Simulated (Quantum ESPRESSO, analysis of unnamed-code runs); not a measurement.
Computed results, one entry a study. Some values are withheld and marked by numbers in brackets.

**Vibrations at C_O in HfSiO4 (I4_1/amd) from displaced atoms (Quantum ESPRESSO)**

The cell holds 48 atoms: 8 Hf, 8 Si, 31 O and 1 C. Its edges and angles: a = 8.801 Å, b = 8.801 Å, c = 9.215 Å, α = 58.4°, β = 58.4°, γ = 63.1°. It derives from HfSiO4. Nearest the centre at fractional (0.691, 0.376, 0.309): C23 at 0.05 Å, Si12 at 1.69 Å, Hf3 at 2.13 Å, Hf7 at 2.19 Å, O28 at 2.50 Å, O34 at 2.51 Å, O20 at 2.83 Å, O31 at 2.83 Å. The cell carries charge −1.

```
method               : Quantum ESPRESSO plane-wave DFT, LDA, GBRV 1.5 LDA potentials; relaxation of all atoms of a defect supercell at fixed charge in a uniform background (and 2 further levels or steps)
program              : Quantum ESPRESSO 7.5 and analysis of the unnamed code runs 0.2.0
settings of one run  : cutoff 612.256 eV, 168 bands, valence O: 6.0, Hf: 12.0, C: 4.0, Si: 4.0 e, potential kinds O: us, Hf: us, C: us, Si: us, LDA form PZ81
cost                 : 19 runs, 28 min in all on 4 MPI ranks of Arm Neoverse V1, shared host (the runs of this entry)
notes                : The cell carries charge −1 in a uniform background. The program’s warnings: negative rho. Limits: harmonic modes at zero temperature, one cell at the zone centre, and LDA’s own bond lengths, which move frequencies by a few per cent; hydrogen in a bridge or a short hydrogen bond is strongly anharmonic, and modes on the outer displaced atoms depend on the cut.
atoms displaced      : 3
highest modes        : [1]
highest mode lies on : C23, share 0.83
```

Fill in the bracketed values.

[1] highest modes (Hf8Si8CO31 (C_O)): 1132, 689, 577, 571 cm⁻¹. The highest mode lies at 1132 cm⁻¹, with a share of 0.83 on C23.

[Logs are printed without paths, hosts, clocks, repeated set-up lines and the standing remarks that a program may print on its own settings, such as how far it seeks lower states.]

[Hosts, paths, dates, database ids (printed as entryN), source tags and the programs' standing remarks are cut or masked in the printed files.]
